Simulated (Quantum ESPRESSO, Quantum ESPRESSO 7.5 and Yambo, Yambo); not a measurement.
**How the form of the self-energy moves the gap of CdS (Hawleyite)**

Wanted: the gap of CdS (Hawleyite) under several approximations, with cost.

Method: PBE and many-body steps on it, plane waves, in Quantum ESPRESSO 7.5 and Yambo 5.3.0.

**The experiments to reproduce.**

- Gap 2.42 eV: optical gap from inflexion point of photoacoustic spectrum, as-grown film; photoacoustic spectroscopy; film (as-grown chemical bath deposited film, about 0.25 um thick, deposited at 80 C) (“Study of the band--gap shift in CdS films: Influence of thermal annealing in different atmospheres”, 1995, arxiv:cond-mat/9501125).

## 1. Set-up

The structure is cubic, space group F-43m (No. 216). Conventional cell: a = 5.833 Å, b = 5.833 Å, c = 5.833 Å, α = 90.00°, β = 90.00°, γ = 90.00°. Cd has 4 S at 2.53 Å nearest. Nearest to S lie 4 Cd at 2.53 Å. Farther neighbours and most contacts between anions are not listed.

The cell and positions come from the Crystallography Open Database and are kept as given unless a step says otherwise.

## 2. Empty states on the mesh, 4×4×4 mesh, 598 bands

This step: Quantum ESPRESSO 7.5; DFT, PBE, plane waves, norm-conserving pseudopotentials.

The sums over transitions need many empty states on a uniform mesh; this step solves for them.

The input, pw.in:

```
&control
  calculation = 'nscf'
  prefix = 'x'
  outdir = 'o'
  pseudo_dir = 'pseudo'
/
&system
  ibrav = 0
  nat = 2
  ntyp = 2
  ecutwfc = 94.0
  nbnd = 598
  force_symmorphic = .true.
/
&electrons
  conv_thr = 1e-9
  electron_maxstep = 80
  diago_full_acc = .true.
  diago_thr_init = 5e-6
/
ATOMIC_SPECIES
  Cd 112.41 Cd.upf
  S 32.06 S.upf
CELL_PARAMETERS angstrom
  -0.0000000000 2.9165000000 2.9165000000
  2.9165000000 -0.0000000000 2.9165000000
  2.9165000000 2.9165000000 -0.0000000000
ATOMIC_POSITIONS crystal
  Cd 0.0000000000 0.0000000000 0.0000000000
  S 0.2500000000 0.2500000000 0.2500000000
K_POINTS automatic
  4 4 4 0 0 0
```

Command:

```
$ OMP_NUM_THREADS=1 mpirun -n 8 pw.x -nk 4 -in pw.in > pw.out
```

The log of the run:

```text
Program PWSCF v.7.5 starts

     This program is part of the open-source Quantum ESPRESSO suite
     for quantum simulation of materials; please cite
         "P. Giannozzi et al., J. Phys.:Condens. Matter 21 395502 (2009);
         "P. Giannozzi et al., J. Phys.:Condens. Matter 29 465901 (2017);
         "P. Giannozzi et al., J. Chem. Phys. 152 154105 (2020);
     in publications or presentations arising from this work. More details at

     Atomic positions and unit cell read from directory:
     o/x.save/

     Message from routine setup:
[...]
65.8940  67.6525  67.7258  67.7258  68.1298  68.1298  69.2984  69.8215
     [... 63 further rows ...]
   291.2363 291.9563 293.3456 293.3456 295.2869 295.7413 295.9733 295.9733
   296.9716 297.5422 297.5422 297.8662 297.8662 298.5805

          k = 0.3536 0.0000 0.0000 (  5105 PWs)   bands (ev):

     [... further k-points ...]

     highest occupied, lowest unoccupied level (ev):     6.9821    8.1268

     XML data file, pseudopotentials, collected wavefunctions

=------------------------------------------------------------------------------=
   JOB DONE.
=------------------------------------------------------------------------------=
```

Run time: 81 s. Hardware: 8 MPI ranks of Arm Neoverse V2, shared host; peak memory 1.9 GiB; 11 min of CPU time.

Numbers from this step:

- gap: 1.145 eV
- k of the valence top: 0, 0, 0
- k of the conduction bottom: 0, 0, 0
- least direct gap: 1.145 eV
- k points computed: 8
- lowest point of the top converged band, above the valence top: 288.4230 eV

On this mesh the gap is 1.145 eV.

The density comes from a self-consistent run that is not shown.

## 3. Conversion and set-up

This step: Yambo 5.3.0; conversion and set-up on PBE, plane waves, norm-conserving pseudopotentials.

The states are converted to the many-body program's format and the q mesh is built.

Command:

```
$ (cd o/x.save; p2y > p2y.log; mv SAVE ../..); yambo > setup.log
```

The log of the run:

```text
 Yambo, version 5.3.0

 [02] CORE Variables Setup
 =========================

  [02.01] Unit cells
  ==================

  Cell kind             :  FCC
  Atoms in the cell     :  Cd  S
  number of Cd atoms    :  1
  number of S  atoms    :  1

  List of atomic masses
  Mass of Cd    :  112.4100
  Mass of S     :  32.06000

  List of atomic coordinates    : [cc]
  Cd1       :  0.000000  0.000000  0.000000  order 1
  S1       :  2.755693  2.755693  2.755693  order 2

  Alat factors          :  5.511386  5.511386  5.511386 [a.u.]
  Direct lattice volume :  334.8209 [a.u.]
[...]
==========================================

 IBZ Q-points                                      :   8
 BZ  Q-points                                      :   64

 K/Q-points units:
 rlu = crystal or reduced units; cc = cartesian coordinates; iku = interal k-units

 Q [1]          [rlu]:  0.000000  0.000000  0.000000
 Q [2]          [rlu]: -0.40681E-17 -0.40681E-17  0.25000
 Q [3]          [rlu]:  0.81362E-17  0.81362E-17 -0.50000
[...]
Q [7]          [rlu]:  0.12428E-16 -0.50000     -0.50000
 Q [8]          [rlu]:  0.250000 -0.500000 -0.250000

  [03.01] X indexes
  =================

   [03.01.01] Sigma indexes
   ========================

 [06] Game Over & Game summary
```

## 4. G0W0, Godby-Needs plasmon pole

G0W0 replaces the xc potential by the self-energy, built once from these orbitals. Only a window of levels is corrected, while the sums run over the empty bands that the input names.

This step: G0W0 on PBE, plane waves, norm-conserving pseudopotentials.

The input, gw2.in:

```
HF_and_locXC
gw0
dyson
ppa
em1d
rim_cut
RandQpts= 1000000
RandGvec= 1 RL
EXXRLvcs= 94 Ry
VXCRLvcs= 376 Ry
Chimod= "HARTREE"
% BndsRnXp
 1 | 251 |
%
NGsBlkXp= 17 Ry
% LongDrXp
 1 | 1 | 1 |
%
% GbndRnge
 1 | 251 |
%
DysSolver= "n"
ExtendOut
PPAPntXp= 27.21138 eV
% QPkrange
 1 | 1 | 12 | 15 |
%
```

Command:

```
$ OMP_NUM_THREADS=1 mpirun -n 8 yambo -F gw2.in -J gw2 -C gw2 > gw2.log
```

The log of the run:

```text
 Yambo, version 5.3.0

 [02] CORE Variables Setup
 =========================

  [... cell, symmetries and grids as in the set-up ...]

  [02.05] Energies & Occupations
  ==============================

  [X] === General ===
  [X] Electronic Temperature                        :  0.000000  0.000000 [eV K]
  [X] Bosonic    Temperature                        :  0.000000  0.000000 [eV K]
  [X] Finite Temperature mode                       : no
  [X] El. density                                   :  0.52403E+24 [cm-3]
  [X] Fermi Level                                   :  6.982053 [eV]

  [X] === Gaps and Widths ===
  [X] Conduction Band Min                           :  1.144727 [eV]
  [X] Valence Band Max                              :  0.000000 [eV]
  [X] Filled Bands                                  :  13
  [X] Empty Bands                                   :    14   598
  [X] Direct Gap                                    :  1.144727 [eV]
  [X] Direct Gap localized at k                     :  1
  [X] Indirect Gap                                  :  1.144727 [eV]
  [X] Indirect Gap between kpts                     :  1  1
  [X] Last valence band width                       :  2.183509 [eV]
  [X] 1st conduction band width                     :  4.279643 [eV]

 [03] Transferred momenta grid and indexing
 ==========================================

 IBZ Q-points                                      :   8
 BZ  Q-points                                      :   64

 K/Q-points units:
 rlu = crystal or reduced units; cc = cartesian coordinates; iku = interal k-units

 Q [1]          [rlu]:  0.000000  0.000000  0.000000
 Q [2]          [rlu]: -0.40681E-17 -0.40681E-17  0.25000
 Q [3]          [rlu]:  0.81362E-17  0.81362E-17 -0.50000
 Q [4]          [rlu]: -0.62139E-17  0.25000      0.25000
 Q [5]          [rlu]: -0.38278E-17  0.25000      0.50000
 Q [6]          [rlu]:  0.81362E-17  0.25000     -0.25000
 Q [7]          [rlu]:  0.12428E-16 -0.50000     -0.50000
 Q [8]          [rlu]:  0.250000 -0.500000 -0.250000

 [04] Coloumb potential Random Integration (RIM)
 ===============================================

  [04.01] RIM initialization
  ==========================

  * Diagonal components only detected *

  8 x (sBL volume)        :  0.092606 [a.u.]
  sBZ random points       :  1000000
  Points outside the sBZ  :   7987327
  RL volume               :  0.740845 [a.u.]
  Integrated volume       :  0.742020 [a.u.]

  [04.02] RIM integrals
  =====================

  Gamma point sphere radius             :  0.082066 [a.u.]
  Points outside the sphere             :   799513
  [Int_sBZ(q=0) 1/q^2]*(Vol_sBZ)^(-1/3) =:  7.764325
                                 should be <:  7.795600

  Summary of Coulomb integrals for non-metallic bands |Q|[au] RIM/Bare

  Q [1] 0.100000E-4 0.995988 * Q [2] 0.246825 1.065884
  Q [4] 0.285009 1.064810 * Q [6] 0.403064 1.027704
  Q [5] 0.472634 1.020409 * Q [3] 0.493651 1.018308
  Q [7] 0.570019 1.014905 * Q [8] 0.637300 1.011860

 [WARNING] [Xp] User bands 1-251 break level degeneracy

 [05] Dipoles
 ============

  [05.01] Setup: observables and procedures
  =========================================

 [06] Dynamic Dielectric Matrix (PPA)
 ====================================

 [SLK-Inversion]  Pools        :  2
 [SLK-Inversion]  BLACS grid   :  2  2

 [WR./gw2//ndb.pp]---------------------------------------------------------------
  Brillouin Zone Q/K grids (IBZ/BZ)                :    8   64    8   64
  RL vectors                                       :   6183 [WF]
  Coulomb cutoff potential                         : none
  Electronic Temperature                           :  0.000000 [K]
  Bosonic    Temperature                           :  0.000000 [K]
  PPA    diel. fun.  energies                      : Perdew, Burke & Ernzerhof(X)+Perdew, Burke & Ernzerhof(C)
  wavefunctions                                    : Perdew, Burke & Ernzerhof(X)+Perdew, Burke & Ernzerhof(C)
  Global Gauge                                     : length
  X matrix size                                    :   459
  X band range                                     :    1  251
  X e/h energy range                               : -1.000000 -1.000000 [eV]
  X Time ordering                                  : R
  X Hxc Kernel                                     : HARTREE
  X Drude frequency                                :  0.000000  0.000000
  X poles                                          :  100.0000 [o/o]
  RL vectors in the sum                            :   6183
  [r,Vnl] included                                 : yes
  Field direction                                  :  0.577350E-5  0.577350E-5  0.577350E-5
  BZ energy Double Grid                            : no
  BZ energy DbGd points                            : 0
  BZ Q point size factor                           : -1.000000
  X Optical Averaged directions                    : none

 [07] Local Exchange-Correlation + Non-Local Fock
 ================================================

 [VXC] Plane waves :   41151
 [EXS] Plane waves :   5161

 QP @ state[ 1 ] K range:  1  1
 QP @ state[ 1 ] b range:  12  15

 [xc] Functional : Perdew, Burke & Ernzerhof(X)+Perdew, Burke & Ernzerhof(C)
 [xc] LIBXC used to calculate xc functional
  PP Number of Atomic Species                      :  2
  NLCC RL compoments                               :   41151
  PP Number of Atomic Species                      :  2
  NLCC RL compoments                               :   41151

 [xc] E_xc :  -17.59455 [Ha]
      E_xc :  -35.18910 [Ry]

  Local XC kind (lXC) : Perdew, Burke & Ernzerhof(X)+Perdew, Burke & Ernzerhof(C)
  Non-Local XC kind (nlXC) : Hartree-Fock

  Corrections @ K [1] :  [eV]
 <12|nlXC|12> = -18.34335 -0.22510E-17 <12|lXC|12> = -15.38910  0.14161E-15
 <13|nlXC|13> = -18.34341 -0.25956E-17 <13|lXC|13> = -15.38910 -0.94408E-16
 <14|nlXC|14> = -6.737010  0.54721E-17 <14|lXC|14> = -10.63635  0.94408E-16
 <15|nlXC|15> = -5.838178  0.49252E-17 <15|lXC|15> = -10.64223  0.23602E-16

 [08] Dyson equation: Newton solver
 ==================================

  [08.01] G0W0 (W PPA)
  ====================

  [  GW  ] Bands range     :    1  251
  [GW/PPA] G damping       :  0.100000 [eV]

  QP @ state[ 1 ] K range:  1  1
  QP @ state[ 1 ] b range:  12  15

   Sc/G bands                                       :    1  251
   Sc/G damping                                     :  0.100000 ev
   Sc bands terminator                              : no
   Sx RL components                                 :   5161

   QP @ state[ 1 ] K range                          :  1  1
   QP @ state[ 1 ] b range                          :  12  15
   GF energies kind                                 : Perdew, Burke & Ernzerhof(X)+Perdew, Burke & Ernzerhof(C)
   GF WF`s kind                                     : Perdew, Burke & Ernzerhof(X)+Perdew, Burke & Ernzerhof(C)
   Xs energies kind                                 : Perdew, Burke & Ernzerhof(X)+Perdew, Burke & Ernzerhof(C)
   Xs WF`s kind                                     : Perdew, Burke & Ernzerhof(X)+Perdew, Burke & Ernzerhof(C)

 [11] Game Over & Game summary
```

This step gave:

| Quantity | Value |
| --- | --- |
| G0W0 gap on the points computed | 2.195 eV |
| starting gap on the mesh | 1.145 eV |
| k of the valence top | 0, 0, 0 |
| k of the conduction bottom | 0, 0, 0 |
| least direct G0W0 gap on the computed points | 2.195 eV |
| Z at the valence top | 0.7854 |
| Z at the conduction bottom | 0.8152 |

The gap on the mesh goes from 1.14 eV to 2.20 eV, a correction of +1.05 eV.

(Part 1 of 2 ends here.)

[Paths, hosts, dates, memory and timing lines, banners, echoed tables and standing remarks are left out of the program output.]

[Logs are printed without paths, hosts, clocks, repeated set-up lines and the standing remarks that a program may print on its own settings, such as how far it seeks lower states.]

[Runs of the session that timed out or met a known fault of the program may be left out.]

[Hosts, paths, dates, database ids (printed as entryN), source tags and the programs' standing remarks are cut or masked in the printed files.]
